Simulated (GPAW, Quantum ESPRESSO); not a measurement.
Consider CaF2 (Fluorite, Fm-3m).

```
Ca F
1.0
     0.00000    2.73100    2.73100
     2.73100    0.00000    2.73100
     2.73100    2.73100    0.00000
Ca F
1 2
Direct
  0.00000 0.00000 0.00000
  0.75000 0.75000 0.75000
  0.25000 0.25000 0.25000
```

Absorber: atom 2, with 4 Ca at 2.37 Å (tetrahedral, site symmetry -43m). Method: Quantum ESPRESSO XSpectra, PBE, full core hole (charged cell), 12-atom cell with 5.5 Å between holes, 4×4×4 k points, dipole transitions, Lorentzian half width 0.3 eV up to 4 eV, rising linearly to 2.5 eV at 25 eV (counted from xe0, 3.2 eV below the zero used here).

Q: Where do the maxima of the F K edge fall?

Main maxima up to 24 eV above the zero (height): 1.4 eV (2.09), 3.4 eV (1.96) and 7.4 eV (1.24). A K edge sees empty p states on the absorber. The total-energy difference plus the lowest empty eigenvalue puts the zero at 696.02 eV. One term is added: -9.97 eV, since the hole is spin-paired here and a spin-polarised one costs that much less in the free atom (computed apart). The photon energy is then 686.05 eV. The functional and the charged cell's background leave an error of a few eV in such absolute values.

The F K spectrum (energy from the lowest empty level; intensity scaled to a mean of 1 over the first 20 eV; the points at xe0, where the cut of filled states can leave a spike, are interpolated):

```csv
E (eV),intensity
-2.0,0.05
-1.5,0.06
-1.0,0.08
-0.5,0.11
0.0,0.18
0.5,0.39
1.0,1.13
1.5,2.06
2.0,1.35
2.5,1.30
3.0,1.71
3.5,1.94
4.0,1.38
4.5,0.94
5.0,0.80
5.5,0.78
6.0,0.81
6.5,0.95
7.0,1.15
7.5,1.23
8.0,1.18
8.5,1.10
9.0,1.07
9.5,1.08
10.0,1.08
10.5,1.05
11.0,0.99
11.5,0.92
12.0,0.88
12.5,0.86
13.0,0.84
13.5,0.83
14.0,0.82
14.5,0.82
15.0,0.82
15.5,0.82
16.0,0.82
16.5,0.83
17.0,0.84
17.5,0.84
18.0,0.83
18.5,0.80
19.0,0.76
19.5,0.72
20.0,0.69
20.5,0.66
21.0,0.64
21.5,0.63
22.0,0.62
22.5,0.62
23.0,0.63
23.5,0.65
24.0,0.68
24.5,0.72
25.0,0.76
25.5,0.81
26.0,0.84
26.5,0.88
27.0,0.91
27.5,0.93
28.0,0.94
28.5,0.95
29.0,0.94
29.5,0.92
30.0,0.90
30.5,0.88
31.0,0.85
31.5,0.83
32.0,0.80
```

The holes are only 5.5 Å apart, so the shape is probably not converged with cell size; no larger cell was run here. The structure is a published determination, not relaxed.

Wall times of the underlying runs (PBE, CaF2, cutoff 57 Ry), on shared hosts:

| program | run | atoms | k-mesh | core hole | hardware | wall time |
| --- | --- | --- | --- | --- | --- | --- |
| Quantum ESPRESSO's pw.x | SCF | 3 | 8×8×8 | – | 4 MPI ranks of Arm Neoverse V2 | 8.1 s |
| Quantum ESPRESSO's pw.x | SCF | 12 | 4×4×4 | FCH | 4 MPI ranks of Arm Neoverse V2 | 41 s |
| Quantum ESPRESSO's xspectra.x | a stored spectrum broadened anew | 12 | 4×4×4 | FCH | 1 thread of Arm Neoverse V2 | 1.1 s |

Each time is that of one step. Some steps read the files of earlier runs, which need not all be listed here.

[Banner, clock and machine lines of the logs are left out without a mark of their own.]

[Logs are printed without paths, hosts, clocks, repeated set-up lines and the standing remarks that a program may print on its own settings, such as how far it seeks lower states.]

[Hosts, paths, dates, database ids (printed as entryN), source tags and the programs' standing remarks are cut or masked in the printed files.]

[Lists of maxima count a maximum above −3 eV only where it reaches 4 % of the highest in the window and stands out from its surroundings by 2 % of it (1.5 % where it reaches 55 %); shoulders and weaker maxima are passed over, and of the rest the first, up to two pre-edge ones and the few strongest are named.]

[This study's Quantum ESPRESSO runs used version 7.5.]
